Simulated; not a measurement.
# Preparing LaNbO4 (I4_1/a) as a host crystal, part 3 of 3

Aim: the runs on the perfect crystal LaNbO4 (I4_1/a) that a defect calculation needs first.

Plane-wave PAW DFT, LDA; single point of the host's primitive cell on a dense mesh (the session's first sound run).

So far: Starting point; Primitive cell on a dense mesh; Self-consistent run; Defect free supercell relaxed from its symmetric sites.

## 5. Defect free supercell relaxed from displaced atoms

This step: plane-wave PAW DFT, LDA; relaxation of the defect-free supercell from random displacements, a test of the host's stability.

Contents of pristine.rattled/input.yaml:

```yaml
crystal:
  lattice:
    - [-5.3268257964, 5.3268257964, 11.3148860869]
    - [5.3268257964, -5.3268257964, 11.3148860869]
    - [7.9902386946, 7.9902386946, -16.9723291304]
  atoms:
    - { symbol: La, position: [0.0, 0.0, 0.0] }
    - { symbol: La, position: [0.375, 0.125, 0.1666666667] }
    - { symbol: Nb, position: [0.25, 0.25, 0.0] }
    - { symbol: Nb, position: [0.125, 0.375, 0.1666666667] }
    - { symbol: O, position: [0.3257875464, 0.2901735731, 0.1364797864] }
    - { symbol: O, position: [0.1651735731, 0.2104538936, 0.1429240178] }
    - { symbol: O, position: [0.4960678668, 0.4507875464, 0.1904093155] }
    - { symbol: O, position: [0.0854538936, 0.1210678668, 0.1968535469] }
    - { symbol: O, position: [0.2895461064, 0.0039321332, 0.3031464531] }
    - { symbol: O, position: [0.3789321332, 0.1742124536, 0.3095906845] }
    - { symbol: O, position: [0.2098264269, 0.4145461064, 0.0237426489] }
    - { symbol: O, position: [0.0492124536, 0.3348264269, 0.0301868803] }
    - { symbol: La, position: [0.0, 0.0, 0.3333333333] }
    - { symbol: La, position: [0.375, 0.125, 0.5] }
    - { symbol: Nb, position: [0.25, 0.25, 0.3333333333] }
    - { symbol: Nb, position: [0.125, 0.375, 0.5] }
    - { symbol: O, position: [0.3257875464, 0.2901735731, 0.4698131197] }
    - { symbol: O, position: [0.1651735731, 0.2104538936, 0.4762573511] }
    - { symbol: O, position: [0.4960678668, 0.4507875464, 0.5237426489] }
    - { symbol: O, position: [0.0854538936, 0.1210678668, 0.5301868803] }
    - { symbol: O, position: [0.2895461064, 0.0039321332, 0.6364797864] }
    - { symbol: O, position: [0.3789321332, 0.1742124536, 0.6429240178] }
    - { symbol: O, position: [0.2098264269, 0.4145461064, 0.3570759822] }
    - { symbol: O, position: [0.0492124536, 0.3348264269, 0.3635202136] }
    - { symbol: La, position: [0.0, 0.0, 0.6666666667] }
    - { symbol: La, position: [0.375, 0.125, 0.8333333333] }
    - { symbol: Nb, position: [0.25, 0.25, 0.6666666667] }
    - { symbol: Nb, position: [0.125, 0.375, 0.8333333333] }
    - { symbol: O, position: [0.3257875464, 0.2901735731, 0.8031464531] }
    - { symbol: O, position: [0.1651735731, 0.2104538936, 0.8095906845] }
[... 108 atom lines left out ...]
    - { symbol: O, position: [0.9960678668, 0.9507875464, 0.8570759822] }
    - { symbol: O, position: [0.5854538936, 0.6210678668, 0.8635202136] }
    - { symbol: O, position: [0.7895461064, 0.5039321332, 0.9698131197] }
    - { symbol: O, position: [0.8789321332, 0.6742124536, 0.9762573511] }
    - { symbol: O, position: [0.7098264269, 0.9145461064, 0.6904093155] }
    - { symbol: O, position: [0.5492124536, 0.8348264269, 0.6968535469] }
basis:
  ecutwfc: 420
  xc_grid: 2
hamiltonian:
  xc: lda
kpoints:
  mp_grid: { grid: [1, 1, 1] }
scf:
  occupations: { method: fermi_dirac, width: 0.01 }
  max_iter: 80
output:
  forces: true
relax:
  f_tol: 0.01
  max_steps: 120
  random_displacement: { amplitude: 0.08, seed: 57 }
checkpoint:
  write: "../pristine.rattled.run"
  compress: false
  write_wavefunctions: false
  write_every: 100000
```

Started as:

```sh
$ dft run input.yaml --threads 4 --pin off --max-ram 15073MiB --backend cpu --events-out ev --progress --plain --runs-dir out
```

Numbers of over 12 decimals in the logs are rounded to 6 here.

Log:

```text
[...]
Crystal: 144 atoms, lattice volume = 1926.364 Å³
Basis set: ecut = 420 eV, 37643 PW (Γ), exchange–correlation on 192×192×288 points (8 copies of the dense FFT grid, shifted against one another)
Bands: 720, of which v1, the nominal top of the filled ones, is band 576 counted from 1 (575 counted from 0)
Symmetry: 1 space group operations
k-points: 1
[...]
SCF iter   1: F=—  HF=-305966.493819 eV  |F-HF|=—  |Δ(HF+E_count)|=         —  Δρ=1.82e-2  dr2=6.07e0  ethr=1.77e-3  ⟨swp⟩=7.0  Hψ=3046  notcnv=0  defer=83
[...]
SCF iter   9: F=-305965.138980 eV  HF=-305965.138981 eV  |F-HF|=9.10e-7  |Δ(HF+E_count)|=   9.73e-7  Δρ=8.64e-6  dr2=1.31e-6  ethr=2.17e-10  ⟨swp⟩=4.0  Hψ=2452  notcnv=0
SCF 1 converged in 9 iterations: F = -305965.138980 eV  dr2 = 1.31e-6
[...]
relax step   1: F+E_penalty+E_count = -305965.13898034 eV  Δ(F+E_penalty+E_count) = +0.000e0 eV  max|allowed force component| = 5.621e0 eV/Å  Δτ_max = 0.0000 Å  (9 SCF iters, dr2 threshold 2.50e-6 eV, accepted)
[... the SCF cycles and remarks between the steps are left out from here to the last step ...]
relax step   2: F+E_penalty+E_count = -305972.19882279 eV  Δ(F+E_penalty+E_count) = -7.060e0 eV  max|allowed force component| = 1.714e0 eV/Å  Δτ_max = 0.1949 Å  (7 SCF iters, dr2 threshold 1.00e-4 eV, accepted)
relax step   3: F+E_penalty+E_count = -305974.21895510 eV  Δ(F+E_penalty+E_count) = -2.020e0 eV  max|allowed force component| = 1.350e-1 eV/Å  Δτ_max = 0.1228 Å  (7 SCF iters, dr2 threshold 1.00e-4 eV, accepted)
relax step   4: F+E_penalty+E_count = -305974.24618971 eV  Δ(F+E_penalty+E_count) = -2.723e-2 eV  max|allowed force component| = 1.024e-2 eV/Å  Δτ_max = 0.0292 Å  (7 SCF iters, dr2 threshold 1.14e-6 eV, accepted)
SCF iter   1: F=—  HF=-305974.242720 eV  |F-HF|=—  |Δ(HF+E_count)|=         —  Δρ=6.33e-4  dr2=3.29e-3  ethr=2.80e-6  ⟨swp⟩=3.0  Hψ=1420  notcnv=0  defer=128
[...]
SCF iter   7: F=-305974.246638 eV  HF=-305974.246638 eV  |F-HF|=2.98e-8  |Δ(HF+E_count)|=   9.89e-8  Δρ=1.55e-6  dr2=5.22e-8  ethr=8.68e-12  ⟨swp⟩=3.0  Hψ=2202  notcnv=0
SCF 5 converged in 7 iterations: F = -305974.246638 eV  dr2 = 5.22e-8
relax step   5: F+E_penalty+E_count = -305974.24663797 eV  Δ(F+E_penalty+E_count) = -4.483e-4 eV  max|allowed force component| = 4.306e-3 eV/Å  Δτ_max = 0.0071 Å  (7 SCF iters, accepted)
SCF converged after 7 iterations
Free energy (F): -305974.246638 eV
[...]
Internal energy: -305974.246638 eV  (E = F + TS)
E sigma→0 (E₀):  -305974.246638 eV
Fermi energy:    11.077353 eV
[...]
--- Forces (eV/Å), atoms counted from 1 ---
  atom   1  La    -0.00002736    -0.00018380    -0.00000736
  atom   2  La    -0.00017819    -0.00080490    -0.00201610
  atom   3  Nb    -0.00149630     0.00004754    -0.00100258
  atom   4  Nb     0.00210604    -0.00005960     0.00104035
  atom   5  O      0.00036144     0.00004121     0.00075342
  atom   6  O      0.00073138     0.00015209    -0.00111097
  atom   7  O     -0.00090587    -0.00012555    -0.00006221
  atom   8  O      0.00002521    -0.00184463     0.00084884
  atom   9  O     -0.00164322     0.00050854    -0.00107275
  atom  10  O      0.00024185    -0.00017227     0.00036019
  atom  11  O      0.00055364     0.00033248     0.00093264
  atom  12  O      0.00079305     0.00071517    -0.00068639
  atom  13  La    -0.00071452     0.00050322     0.00099658
  atom  14  La     0.00098475    -0.00039538    -0.00032046
  atom  15  Nb    -0.00291926    -0.00043842    -0.00148660
  atom  16  Nb     0.00257190    -0.00009476     0.00076883
  atom  17  O      0.00022600    -0.00093575     0.00054234
  atom  18  O     -0.00011107    -0.00000401     0.00032634
  atom  19  O     -0.00163766     0.00040424     0.00001435
  atom  20  O      0.00254925    -0.00149018     0.00011829
  atom  21  O      0.00014847     0.00046085    -0.00028528
  atom  22  O      0.00134560    -0.00037570    -0.00011193
  atom  23  O     -0.00139042     0.00040199     0.00071002
  atom  24  O      0.00026293     0.00202208    -0.00091028
  atom  25  La     0.00064364     0.00017628     0.00189415
  atom  26  La     0.00062932     0.00001607    -0.00130772
  atom  27  Nb    -0.00325953    -0.00011018    -0.00051545
  atom  28  Nb     0.00107114    -0.00004844     0.00148764
  atom  29  O      0.00007443    -0.00214448     0.00116679
  atom  30  O      0.00093818    -0.00093890    -0.00103329
  atom  31  O     -0.00113594     0.00021764    -0.00036953
  atom  32  O      0.00033798    -0.00082105     0.00055602
  atom  33  O     -0.00094068    -0.00059364    -0.00067962
  atom  34  O      0.00081218    -0.00069115     0.00053406
  atom  35  O     -0.00016169    -0.00063174     0.00054053
  atom  36  O     -0.00121722     0.00083629    -0.00108825
  atom  37  La     0.00020341    -0.00030079     0.00047962
  atom  38  La    -0.00086782     0.00092756    -0.00190127
  atom  39  Nb    -0.00343194     0.00024532    -0.00102944
  atom  40  Nb     0.00380500    -0.00038779    -0.00035326
[...]
atom 133  La    -0.00021071    -0.00000773     0.00098713
  atom 134  La     0.00007856    -0.00026460    -0.00100098
  atom 135  Nb    -0.00187814     0.00009043    -0.00019019
  atom 136  Nb     0.00430557     0.00072993     0.00126297
  atom 137  O      0.00000848    -0.00064603     0.00049634
  atom 138  O     -0.00158654     0.00074222    -0.00034836
  atom 139  O     -0.00044375    -0.00119514    -0.00089647
  atom 140  O      0.00135227    -0.00089385     0.00005717
  atom 141  O     -0.00013500     0.00192904    -0.00050125
  atom 142  O     -0.00008948     0.00031411     0.00091808
  atom 143  O     -0.00063790    -0.00010107     0.00045804
  atom 144  O     -0.00012582     0.00052926    -0.00086575
  max |Σ_I F_I| component: 9.41e-6 eV/Å
--- Relaxed structure (5 steps of the walk, 5 accepted, 0 SCFs on fresh bases) ---
  F+E_penalty+E_count = -305974.24663797 eV   max|allowed force component| = 4.306e-3 eV/Å
  atoms:
    - { symbol: La, position: [-0.000647, 8.945930267856167e-5, -0.000284] }
    - { symbol: La, position: [0.374323, 0.124932, 0.166193] }
    - { symbol: Nb, position: [0.249148, 0.249510, -0.000590] }
    - { symbol: Nb, position: [0.125397, 0.375183, 0.166462] }
    - { symbol: O, position: [0.325503, 0.290101, 0.136231] }
    - { symbol: O, position: [0.164335, 0.210309, 0.142064] }
    - { symbol: O, position: [0.496941, 0.450876, 0.190539] }
    - { symbol: O, position: [0.084340, 0.121324, 0.196258] }
    - { symbol: O, position: [0.288257, 0.003999, 0.302356] }
    - { symbol: O, position: [0.377672, 0.173708, 0.308657] }
    - { symbol: O, position: [0.210212, 0.414400, 0.023790] }
    - { symbol: O, position: [0.049043, 0.334573, 0.029626] }
    - { symbol: La, position: [-0.000744, 8.398308558271728e-5, 0.332997] }
    - { symbol: La, position: [0.374323, 0.124972, 0.499559] }
    - { symbol: Nb, position: [0.249268, 0.249654, 0.332918] }
    - { symbol: Nb, position: [0.125415, 0.375254, 0.499912] }
    - { symbol: O, position: [0.325571, 0.290204, 0.469712] }
    - { symbol: O, position: [0.164329, 0.210354, 0.475498] }
    - { symbol: O, position: [0.496959, 0.450935, 0.523917] }
    - { symbol: O, position: [0.084376, 0.121146, 0.529558] }
    - { symbol: O, position: [0.288299, 0.003821, 0.635614] }
    - { symbol: O, position: [0.377693, 0.173688, 0.641984] }
    - { symbol: O, position: [0.210309, 0.414557, 0.357357] }
    - { symbol: O, position: [0.048995, 0.334686, 0.363084] }
    - { symbol: La, position: [-0.000735, -0.000115, 0.666219] }
    - { symbol: La, position: [0.374347, 0.124827, 0.832813] }
    - { symbol: Nb, position: [0.249258, 0.249602, 0.666214] }
    - { symbol: Nb, position: [0.125367, 0.375113, 0.833235] }
    - { symbol: O, position: [0.325692, 0.290043, 0.802990] }
    - { symbol: O, position: [0.164353, 0.210133, 0.808692] }
    - { symbol: O, position: [0.496942, 0.450974, 0.857277] }
    - { symbol: O, position: [0.084281, 0.121047, 0.862751] }
    - { symbol: O, position: [0.288275, 0.003904, 0.968986] }
    - { symbol: O, position: [0.377597, 0.173585, 0.975217] }
    - { symbol: O, position: [0.210333, 0.414557, 0.690743] }
    - { symbol: O, position: [0.049126, 0.334730, 0.696532] }
    - { symbol: La, position: [0.000272, 0.499836, -0.000181] }
    - { symbol: La, position: [0.375345, 0.624765, 0.166415] }
    - { symbol: Nb, position: [0.250558, 0.750378, 2.1078385670808553e-5] }
    - { symbol: Nb, position: [0.124105, 0.874521, 0.166194] }
    - { symbol: O, position: [0.325897, 0.789887, 0.136088] }
    - { symbol: O, position: [0.165636, 0.710296, 0.143050] }
    - { symbol: O, position: [0.494942, 0.950333, 0.189584] }
    - { symbol: O, position: [0.086392, 0.620781, 0.197037] }
    - { symbol: O, position: [0.290336, 0.503523, 0.303171] }
    - { symbol: O, position: [0.379699, 0.674275, 0.309668] }
    - { symbol: O, position: [0.209089, 0.914593, 0.023185] }
    - { symbol: O, position: [0.048868, 0.835004, 0.030162] }
    - { symbol: La, position: [0.000293, 0.499846, 0.333155] }
    - { symbol: La, position: [0.375299, 0.624746, 0.499688] }
    - { symbol: Nb, position: [0.250512, 0.750316, 0.333216] }
    - { symbol: Nb, position: [0.124074, 0.874454, 0.499364] }
    - { symbol: O, position: [0.325765, 0.789862, 0.469268] }
    - { symbol: O, position: [0.165518, 0.710234, 0.476179] }
    - { symbol: O, position: [0.494825, 0.950261, 0.522791] }
    - { symbol: O, position: [0.086307, 0.620802, 0.530332] }
    - { symbol: O, position: [0.290318, 0.503661, 0.636589] }
    - { symbol: O, position: [0.379543, 0.674216, 0.642876] }
    - { symbol: O, position: [0.208962, 0.914514, 0.356326] }
    - { symbol: O, position: [0.048721, 0.834909, 0.363280] }
    - { symbol: La, position: [0.000344, 0.499939, 0.666628] }
    - { symbol: La, position: [0.375348, 0.624805, 0.833121] }
    - { symbol: Nb, position: [0.250503, 0.750211, 0.666576] }
    - { symbol: Nb, position: [0.124078, 0.874501, 0.832766] }
[...]
- { symbol: La, position: [0.499273, -6.117167311128768e-5, -0.000470] }
    - { symbol: La, position: [0.874332, 0.125055, 0.166331] }
    - { symbol: Nb, position: [0.749132, 0.249557, -0.000497] }
    - { symbol: Nb, position: [0.625470, 0.375183, 0.166419] }
[...]
- { symbol: La, position: [0.499293, 1.5246871993670551e-5, 0.332939] }
    - { symbol: La, position: [0.874406, 0.125020, 0.499704] }
    - { symbol: Nb, position: [0.749086, 0.249534, 0.332971] }
    - { symbol: Nb, position: [0.625561, 0.375284, 0.499890] }
[...]
- { symbol: La, position: [0.499259, -8.924517308755986e-5, 0.666161] }
    - { symbol: La, position: [0.874305, 0.124881, 0.832860] }
    - { symbol: Nb, position: [0.749158, 0.249690, 0.666247] }
    - { symbol: Nb, position: [0.625466, 0.375154, 0.833157] }
[...]
- { symbol: La, position: [0.500246, 0.499813, -0.000247] }
    - { symbol: La, position: [0.875336, 0.624794, 0.166462] }
    - { symbol: Nb, position: [0.750490, 0.750369, 6.937997484048874e-5] }
    - { symbol: Nb, position: [0.624195, 0.874555, 0.166119] }
[...]
- { symbol: La, position: [0.500279, 0.499707, 0.333036] }
    - { symbol: La, position: [0.875329, 0.624756, 0.499799] }
    - { symbol: Nb, position: [0.750469, 0.750300, 0.333290] }
    - { symbol: Nb, position: [0.624110, 0.874379, 0.499342] }
[...]
- { symbol: O, position: [0.790306, 0.503963, 0.636749] }
    - { symbol: O, position: [0.879678, 0.674557, 0.643246] }
    - { symbol: O, position: [0.709080, 0.914534, 0.356474] }
    - { symbol: O, position: [0.548860, 0.834836, 0.363280] }
    - { symbol: La, position: [0.500292, 0.499897, 0.666490] }
    - { symbol: La, position: [0.875377, 0.624961, 0.833279] }
    - { symbol: Nb, position: [0.750374, 0.750216, 0.666645] }
    - { symbol: Nb, position: [0.624277, 0.874574, 0.832722] }
    - { symbol: O, position: [0.825689, 0.790127, 0.802884] }
    - { symbol: O, position: [0.665552, 0.710451, 0.809685] }
    - { symbol: O, position: [0.995011, 0.950528, 0.856439] }
    - { symbol: O, position: [0.586384, 0.620828, 0.863692] }
    - { symbol: O, position: [0.790277, 0.503720, 0.969915] }
    - { symbol: O, position: [0.879795, 0.674623, 0.976649] }
    - { symbol: O, position: [0.709005, 0.914317, 0.689619] }
    - { symbol: O, position: [0.548915, 0.834697, 0.696479] }
```

Elapsed: 3.6 min, on 4 threads of Arm Neoverse V1, shared host; peak memory 3.7 GiB.

Relaxation path:

```tsv
step	energy less that of the first step (eV)	largest force component (eV/Å)
1	0.0000	5.6213
2	-7.0598	1.7135
3	-9.0800	0.1350
4	-9.1072	0.0102
5	-9.1077	0.0043
```

The atoms that moved most (Å, from the sites as typed, ahead of the random displacement, the mean shift of all atoms taken out):

```tsv
atom	dx	dy	dz	length
O81	0.005	-0.011	-0.002	0.012
O91	0.003	0.010	0.006	0.012
O128	-0.005	0.010	0.002	0.012
O116	-0.004	0.011	0.002	0.012
Nb87	0.002	-0.002	-0.011	0.012
O44	-0.003	0.011	0.002	0.012
O34	-0.003	-0.009	-0.006	0.012
O82	0.002	-0.009	-0.007	0.012
```

The relaxation ends 63 meV an atom lower than the displaced start, with a largest force component of 0.0043 eV/Å.

## 6. Summary of results

| Property | Result |
| --- | --- |
| supercell relaxed in its symmetry less the displaced and relaxed one | 0.000 eV |
| energy an atom at the zone centre alone less that on the dense mesh | 0.000 eV |

Step 5: The energy fell by 9.108 eV from the randomly displaced start; against the sites as typed, O81 ends farthest off, by 0.01 Å, once the mean shift is taken out. The displaced cell ends within 0.01 eV of the symmetric one relaxed in its symmetry, so no lower structure shows in this supercell. All at zero temperature.

[Logs are printed without paths, hosts, clocks, repeated set-up lines and the standing remarks that a program may print on its own settings, such as how far it seeks lower states.]

[Hosts, paths, dates, database ids (printed as entryN), source tags and the programs' standing remarks are cut or masked in the printed files.]

[Runs of the host that timed out are not shown.]

[For some hosts the program warned that the k-mesh of the response run may be too coarse for force constants and the static dielectric constant; such warnings are not always shown.]
